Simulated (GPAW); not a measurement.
**ZnS (Wurtzite-2H): optical spectrum from first principles**

Wanted: where ZnS (Wurtzite-2H) starts to absorb, how strongly, and its refractive index. The cell comes from an older database entry, whose edges can differ from later determinations, mostly by under a per cent.

Calculated with GPAW 26.7.0; DFT, PBE, plane-wave PAW (GPAW data sets), scalar-relativistic, RPA, optical limit.

The database entry behind the starting cell differs from later determinations by our own check (about 0.4 % short), so it need not match the best structure at ambient conditions.

## (1) The starting structure

The structure is hexagonal, space group P6_3mc (No. 186). The conventional cell has a = 3.811 Å, b = 3.811 Å, c = 6.234 Å, α = 90.00°, β = 90.00°, γ = 120.00°. Nearest to Zn lie 4 S at 2.31 to 2.40 Å. Nearest to S lie 4 Zn at 2.31 to 2.40 Å. Farther neighbours and most contacts between anions are not listed.

## (2) Ground state

The self-consistent density comes first; it also tells whether there is a gap, which decides the occupations and the need for a Drude term.

This step: DFT, PBE, plane-wave PAW (GPAW data sets), scalar-relativistic, ground state (GPAW 26.7.0).

gs.py

```python
from ase import Atoms
from ase.dft.bandgap import bandgap
from gpaw import GPAW, PW, FermiDirac

atoms = Atoms(['Zn', 'Zn', 'S', 'S'],
              cell=[[3.811000000000, 0.000000000000, 0.000000000000],
                    [-1.905500000000, 3.300422813800, 0.000000000000],
                    [0.000000000000, 0.000000000000, 6.234000000000]],
              scaled_positions=[[0.666666666700, 0.333333333300, 0.500000000000],
                                [0.333333333300, 0.666666666700, 0.000000000000],
                                [0.666666666700, 0.333333333300, 0.885000000000],
                                [0.333333333300, 0.666666666700, 0.385000000000]],
              pbc=[True, True, True])
atoms.calc = GPAW(mode=PW(500), xc='PBE', kpts={'size': (9, 9, 5), 'gamma': True},
                  occupations=FermiDirac(0.05), maxiter=150, txt='gs.txt')
print('energy (eV)', atoms.get_potential_energy())
print('Fermi level (eV)', atoms.calc.get_fermi_level())
print('valence electrons', atoms.calc.get_number_of_electrons())
print('gap (eV)', bandgap(atoms.calc, output=None)[0])
print('direct gap (eV)', bandgap(atoms.calc, direct=True, output=None)[0])
atoms.calc.write('gs.gpw')
```

On the command line:

```console
$ OMP_NUM_THREADS=1 python gs.py
```

Numbers of over 12 decimals in the logs are rounded to 6 here.

The program printed:

```text
__  _  _
 | _ |_)|_||  |
 |__||  | ||/\| - 26.7.0

Versions:
  Python: 3.12.14
  ASE:    3.29.0
  Numpy:  2.5.5
  Scipy:  1.18.1
  Libxc:  7.0.0

Input parameters:
  mode=PW(ecut=500.0),
  kpts=MonkhorstPack(size=(9, 9, 5), gamma=True),
  maxiter=150,
  occupations=Occupations(name='fermi-dirac', width=0.05, fixmagmom=False),
  xc=XC(name='PBE')

Diagonalizing LCAO Hamiltonian
Converting LCAO to pw mode

            S

            Zn
        S

        Zn

Atoms  # Å, Bohr magnetons
|   | symbol |         x |        y |        z |    initial magnetic moments |
| 0 |     Zn |  1.905500 | 1.100141 | 3.117000 | ( 0.0000,  0.0000,  0.0000) |
| 1 |     Zn | -0.000000 | 2.200282 | 0.000000 | ( 0.0000,  0.0000,  0.0000) |
| 2 |      S |  1.905500 | 1.100141 | 5.517090 | ( 0.0000,  0.0000,  0.0000) |
| 3 |      S | -0.000000 | 2.200282 | 2.400090 | ( 0.0000,  0.0000,  0.0000) |

Unit cell  # Å
| periodic |         x |        y |        z |  lengths |     angles |
|      yes |  3.811000 | 0.000000 | 0.000000 | 3.811000 |  90.000000 |
|      yes | -1.905500 | 3.300423 | 0.000000 | 3.811000 |  90.000000 |
|      yes |  0.000000 | 0.000000 | 6.234000 | 6.234000 | 120.000000 |

Number of symmetries: 6
Symmetry operations  # r_c * U_cc + t_c -> r_c
|   | kind |            matrix            |
| 0 |  σ   |  1, 1, 0,  0,-1, 0,  0, 0, 1 |
| 1 |  E   |  1, 0, 0,  0, 1, 0,  0, 0, 1 |
| 2 |  C3  |  0, 1, 0, -1,-1, 0,  0, 0, 1 |
| 3 |  σ   |  0,-1, 0, -1, 0, 0,  0, 0, 1 |
| 4 |  σ   | -1, 0, 0,  1, 1, 0,  0, 0, 1 |
| 5 |  C3  | -1,-1, 0,  1, 0, 0,  0, 0, 1 |

BZ-sampling:
  Number of BZ points: 405
  Number of IBZ points: 50

  Monkhorst-Pack size: [9, 9, 5]
  Monkhorst-Pack shift: [0, 0, 0]

K-points  # in reciprocal-cell coordinates
|     |                                coordinates |     weight |
|   0 | (  0.00000000,   0.00000000,   0.00000000) | 0.00246914 |
|   1 | (  0.00000000,   0.00000000,   0.20000000) | 0.00493827 |
|   2 | (  0.00000000,   0.00000000,   0.40000000) | 0.00493827 |
|   3 | (  0.11111111,   0.00000000,  -0.40000000) | 0.01481481 |
|   4 | (  0.11111111,   0.00000000,  -0.20000000) | 0.01481481 |
|   5 | (  0.11111111,   0.00000000,   0.00000000) | 0.01481481 |
|   6 | (  0.11111111,   0.00000000,   0.20000000) | 0.01481481 |
|   7 | (  0.11111111,   0.00000000,   0.40000000) | 0.01481481 |
|   8 | (  0.22222222,  -0.11111111,   0.00000000) | 0.01481481 |
|   9 | (  0.22222222,  -0.11111111,   0.20000000) | 0.02962963 |
| ... |                                            |            |
|  49 | (  0.44444444,   0.44444444,   0.40000000) | 0.02962963 |

Plane wave coefficients: 2007
Cutoff: 500.0 eV

Spin-components: 1 (collinear spins)
Bands:           26
Projectors:      22
Spin-degeneracy: 2
Datatype:        complex128

Parallelization:
  kpt:    1
  domain: 1
  band:   1

Density:
  Valence electrons: 36.0
  Components: 1
  Grid points: [20 20 35]
  Charge: 0.0  # |e|

Potential:
  Grid points: [20 20 35]

species:
  Zn:
    name:    Zinc
    id:
    Z:       30.0
    valence: 12
    core:    18
    charge:  0.0  # [|e|]
    compensation charges:
      type: gauss
      rc: 0.37  # [Å]
      lmax: 2
    cutoffs:
      filter: 2.14  # [Å]
      core: 2.28  # [Å]
    projectors
    | kind |    occ | energy [eV] | rcut [Å] |
    |   4s |  2.000 |      -5.977 |    1.286 |
    |   4p |  0.000 |      -1.117 |    1.270 |
    |   3d | 10.000 |     -10.142 |    1.180 |
    |    s |        |      21.234 |    1.286 |
    |    p |        |      26.095 |    1.270 |
    |    d |        |      17.070 |    1.180 |

    Using partial waves for Zn as LCAO basis

  S:
    name:    Sulfur
    id:
    Z:       16.0
    valence: 6
    core:    10
    charge:  0.0  # [|e|]
    compensation charges:
      type: gauss
      rc: 0.24  # [Å]
      lmax: 2
    cutoffs:
      filter: 1.77  # [Å]
      core: 1.66  # [Å]
    projectors
    | kind |    occ | energy [eV] | rcut [Å] |
    |   3s |  2.000 |     -17.254 |    0.974 |
    |   3p |  4.000 |      -7.008 |    0.979 |
    |    s |        |       9.957 |    0.974 |
    |    p |        |      20.203 |    0.979 |
    |    d |        |       0.000 |    0.900 |

    Using partial waves for S as LCAO basis

Reference energy: -119437.893101  # eV

eigensolver:
  PPCG
  Converge bands: occupied
  niter=2

density mixing:
  MSR1-Mixer
  Pratt-step length: 0.05
  Maximum mixing coefficient: 0.75
  Old densities: 10
  SVD Regularization: 0.005
  Good broyden scale: 1.0
  Trust region scale: 1.0
  Backstep threshold: 4.0
  History deletion threshold: 6.0
  Fourier metric: weight=20.0, sigma=0.015

occupation numbers:
  Fermi-Dirac:
    width: 0.0500  # eV

poisson solver:
  ecut: 4000.0  # eV

xc functional:
  name: PBE with 2 nearest neighbor stencil

convergence criteria:
- Maximum [total energy] change in last 3 cyles: 0.0005 eV / valence electron
- Maximum integral of absolute [dens]ity change: 0.0001 electrons / valence electron
- Maximum integral of absolute [eigenst]ate change: 4e-08 eV^2 / valence electron
maximum number of iterations: 150

SCF iterations
|iter     |      energy | eigst |  dens |
|iter:   1||  -14.501717 | +0.38 |       |
|iter:   2||  -14.359397 | -0.78 | -1.18 |
|iter:   3||  -13.787599 | -1.20 | -1.23 |
|iter:   4||  -13.788781 | -2.27 | -1.80 |
|iter:   5||  -13.792004c| -3.33 | -2.23 |
|iter:   6||  -13.791800c| -3.80 | -2.82 |
|iter:   7||  -13.791858c| -4.44 | -3.47 |
|iter:   8||  -13.791874c| -5.21 | -3.81 |
|iter:   9||  -13.791874c| -7.33 | -4.85c|
|iter:  10||  -13.791874c| -8.57c| -5.28c|

Converged in 10 steps
SCF loop duration: 40.785 s (4.078 s/step)
Energy contributions relative to reference atoms: (reference = -119437.893101)

Energy contributions:
  Kinetic:          23.235455
  Coulomb:         -19.537752
  Zero:              0.054991
  External:          0.000000
  Xc:              -17.544568
  Entropy:          -0.000000
  Spinorbit:         0.000000
  ----------------------------
  Free energy:     -13.791874
  Extrapolated:    -13.791874

dipole moment: (-0.000003, 0.000002, -7.469780)  # |e|*Ang

Fermi level: 4.766
Eigenvalues  # (at kpt = [0.000, 0.000, 0.000])
| band index |      eig [eV] | occ [0-2] |
|          0 |        -9.373 |     2.000 |
|        ... |               |           |
|         10 |        -1.970 |     2.000 |
|         11 |        -1.812 |     2.000 |
|         12 |        -1.339 |     2.000 |
|         13 |         2.962 |     2.000 |
|         14 |         2.962 |     2.000 |
|         15 |         3.808 |     2.000 |
|         16 |         3.808 |     2.000 |
|         17 |         3.818 |     2.000 |
|         18 |         6.062 |     0.000 |
|         19 |         6.811 |     0.000 |
|         20 |        10.096 |     0.000 |
|         21 |        10.096 |     0.000 |
|         22 |        10.400 |     0.000 |
|         23 |        11.402 |     0.000 |
|         24 |        11.402 |     0.000 |
|         25 |        13.116 |     0.000 |

Gap: 2.244 eV
Transition (v -> c):
  (s=0, k=0, n=17, [0.00, 0.00, 0.00]) -> (s=0, k=0, n=18, [0.00, 0.00, 0.00])
No difference between direct/indirect transitions

--- standard output ---
energy (eV) -13.791874
Fermi level (eV) 4.765821
valence electrons 36.0
gap (eV) 2.243796
direct gap (eV) 2.243796
```

Elapsed: 43 s, on 1 thread of Arm Neoverse V1, shared host; peak memory 0.2 GiB.

Numbers from this step:

| Property | Result |
| --- | --- |
| energy | -13.79 eV |
| Fermi energy | 4.766 eV |
| gap on the k-mesh | 2.244 eV |
| direct gap on the mesh | 2.244 eV |
| electrons | 36 |

There is a gap, 2.24 eV on this mesh (points off the mesh can give less), so no carriers' term is needed.

## (3) Bands for the response

The response needs many more empty bands than the density does.

This step: DFT, PBE, plane-wave PAW (GPAW data sets), scalar-relativistic, bands at fixed density (GPAW 26.7.0).

nscf.py

```python
from ase.dft.bandgap import bandgap
from gpaw import GPAW, FermiDirac

calc = GPAW('gs.gpw').fixed_density(kpts={'size': (12, 12, 6), 'gamma': True}, nbands=89, convergence={'bands': 83},
                                    occupations=FermiDirac(0.001), txt='nscf.txt')
print('gap (eV)', bandgap(calc, output=None)[0])
print('direct gap (eV)', bandgap(calc, direct=True, output=None)[0])
print('top band over the Fermi level (eV)', min(calc.get_eigenvalues(kpt=k)[82] for k in range(len(calc.get_ibz_k_points()))) - calc.get_fermi_level())
calc.write('full.gpw', mode='all')
```

On the command line:

```console
$ OMP_NUM_THREADS=1 python nscf.py
```

The program printed:

```text
Diagonalizing LCAO Hamiltonian
Converting LCAO to pw mode
convergence criteria:
- Maximum integral of absolute [eigenst]ate change: 4e-08 eV^2 / valence electron
maximum number of iterations: 150

SCF iterations
|iter     |      energy | eigst |  dens |
|iter:   1||             | +4.21 |       |
|iter:   2||             | +3.17 |       |
|iter:   3||             | +2.40 |       |
|iter:   4||             | +1.75 |       |
|iter:   5||             | +1.25 |       |
|iter:   6||             | +0.61 |       |
|iter:   7||             | +0.09 |       |
|iter:   8||             | -0.56 |       |
|iter:   9||             | -1.11 |       |
|iter:  10||             | -1.75 |       |
|iter:  11||             | -2.30 |       |
|iter:  12||             | -2.90 |       |
|iter:  13||             | -3.42 |       |
|iter:  14||             | -3.98 |       |
|iter:  15||             | -4.49 |       |
|iter:  16||             | -5.01 |       |
|iter:  17||             | -5.50 |       |
|iter:  18||             | -6.00 |       |
|iter:  19||             | -6.40 |       |
|iter:  20||             | -6.81 |       |
|iter:  21||             | -7.03 |       |
|iter:  22||             | -7.37 |       |
|iter:  23||             | -7.73c|       |
SCF steps: 23
  __  _  _
 | _ |_)|_||  |
 |__||  | ||/\| - 26.7.0

Versions:
  Python: 3.12.14
  ASE:    3.29.0
  Numpy:  2.5.5
  Scipy:  1.18.1
  Libxc:  7.0.0

Input parameters:
  mode=PW(ecut=500.0),
  convergence={'bands': 83},
  gpts=array([20, 20, 35]),
  kpts=MonkhorstPack(size=(12, 12, 6), gamma=True),
  maxiter=150,
  nbands=89,
  occupations=Occupations(name='fermi-dirac', width=0.001, fixmagmom=False),
  parallel={},
  xc=XC(name='PBE')

--- standard output ---
gap (eV) 2.243796
direct gap (eV) 2.243796
top band over the Fermi level (eV) 43.291391
```

Wall time 10 min (1 thread); peak memory 0.49 GiB.

## (4) Dielectric function, RPA

Transitions between filled and empty bands, summed over the zone, give the optical response, so mesh, band count and broadening shape it.

The induced potential is part of this response.

This step: DFT, PBE, plane-wave PAW (GPAW data sets), scalar-relativistic, RPA, optical limit (GPAW 26.7.0).

df.py

```python
from gpaw.response.df import DielectricFunction

df = DielectricFunction('full.gpw', frequencies={'type': 'nonlinear', 'domega0': 0.03, 'omega2': 8},
                        ecut=60,
                        eta=0.2,
                        nbands=83,
                        txt='df.txt')
for direction in ['x', 'z']:
    df.get_dielectric_function(xc='RPA', direction=direction, filename=f'df_{direction}.csv')
```

On the command line:

```console
$ OMP_NUM_THREADS=1 python df.py
```

The program printed:

```text
Using integrator: PointIntegrator
NonLinearFrequencyDescriptor(from 0.000 to 59.990 eV, 488 points)
Nonperiodic BCs:  [False False False]
Using integrator: PointIntegrator
NonLinearFrequencyDescriptor(from 0.000 to 59.990 eV, 488 points)
Nonperiodic BCs:  [False False False]

Calculating chi0 body with:
    Ground state adapter containing:
    Number of spins: 1
    Number of kpoints: 864
    Number of irreducible kpoints: 100
    Number of completely occupied states: 18
    Number of partially occupied states: 18

    Linear response parametrization:
    q_c: [0.0, 0.0, 0.0]
    Number of frequency points: 488
    Planewave cutoff: 60.0
    Number of bands: 83
    Number of planewaves: 97
    Broadening (eta): 0.2

Integrating chi0 body.

Symmetries of q_c:
    Direct symmetries (Uq -> q): 6
    Indirect symmetries (TUq -> q): 6
In total 12 allowed symmetries.

100 groups of equivalent kpoints. 88.425926% reduction.

Integral kind: spectral function

Calculating chi0 optical extensions with:
    Ground state adapter containing:
    Number of spins: 1
    Number of kpoints: 864
    Number of irreducible kpoints: 100
    Number of completely occupied states: 18
    Number of partially occupied states: 18

    Linear response parametrization:
    Number of frequency points: 488
    Planewave cutoff: 60.0
    Number of bands: 83
    Number of planewaves: 97
    Broadening (eta): 0.2
Integrating chi0 head and wings.

Symmetries of q_c:
    Direct symmetries (Uq -> q): 6
    Indirect symmetries (TUq -> q): 6
In total 12 allowed symmetries.

100 groups of equivalent kpoints. 88.425926% reduction.

Integral kind: spectral function wings
```

Wall time 64 s (1 thread); peak memory 0.47 GiB.

Numbers from this step:

```
electronic dielectric constant ε∞, mean over x, y and z (by symmetry where fewer were run) : 5.526
main peak of Im epsilon, first axis                                                        : 5.813 eV
centre of weight of the strongest loss peak in the window                                  : 18.15 eV
```

Some rows of df_x.csv (energy; Re and Im without local fields; Re and Im with them):

```text
0.000000, 6.189283, 0.000000, 5.499265, -0.000000
0.619237, 6.253328, 0.042640, 5.555718, 0.037661
1.279498, 6.483523, 0.103438, 5.759936, 0.092421
1.984998, 7.033232, 0.280357, 6.257131, 0.262174
2.740552, 7.766964, 1.054179, 6.882349, 1.024869
3.551683, 8.716296, 1.775192, 7.576102, 1.667662
4.424758, 9.616860, 5.120964, 8.192618, 4.592215
5.367152, 6.449191, 9.635322, 5.173667, 8.256640
6.387465, 3.221130, 9.583829, 2.328195, 7.125477
7.495775, -1.407849, 7.729527, -0.181650, 5.890322
8.703980, -2.526280, 4.875373, -0.939888, 4.345234
10.026223, -1.935676, 3.217593, -0.778308, 3.091396
11.479449, -1.591980, 1.720983, -1.003603, 2.053574
13.084136, -0.900887, 1.102748, -0.597892, 1.257522
14.865263, -0.487726, 0.661538, -0.302553, 0.780521
16.853625, -0.078155, 0.452465, 0.082527, 0.483591
19.087623, 0.133739, 0.352702, 0.274190, 0.455635
21.615770, 0.313314, 0.214240, 0.385926, 0.301468
24.500258, 0.462036, 0.130385, 0.501368, 0.224596
27.822136, 0.595704, 0.090849, 0.597071, 0.175701
31.689054, 0.687776, 0.071195, 0.655467, 0.119703
```

(Part 1 of 2 ends here.)

[Machine, clock and banner lines and Python warnings are left out of the logs.]

[Logs are printed without paths, hosts, clocks, repeated set-up lines and the standing remarks that a program may print on its own settings, such as how far it seeks lower states.]

[Hosts, paths, dates, database ids (printed as entryN), source tags and the programs' standing remarks are cut or masked in the printed files.]
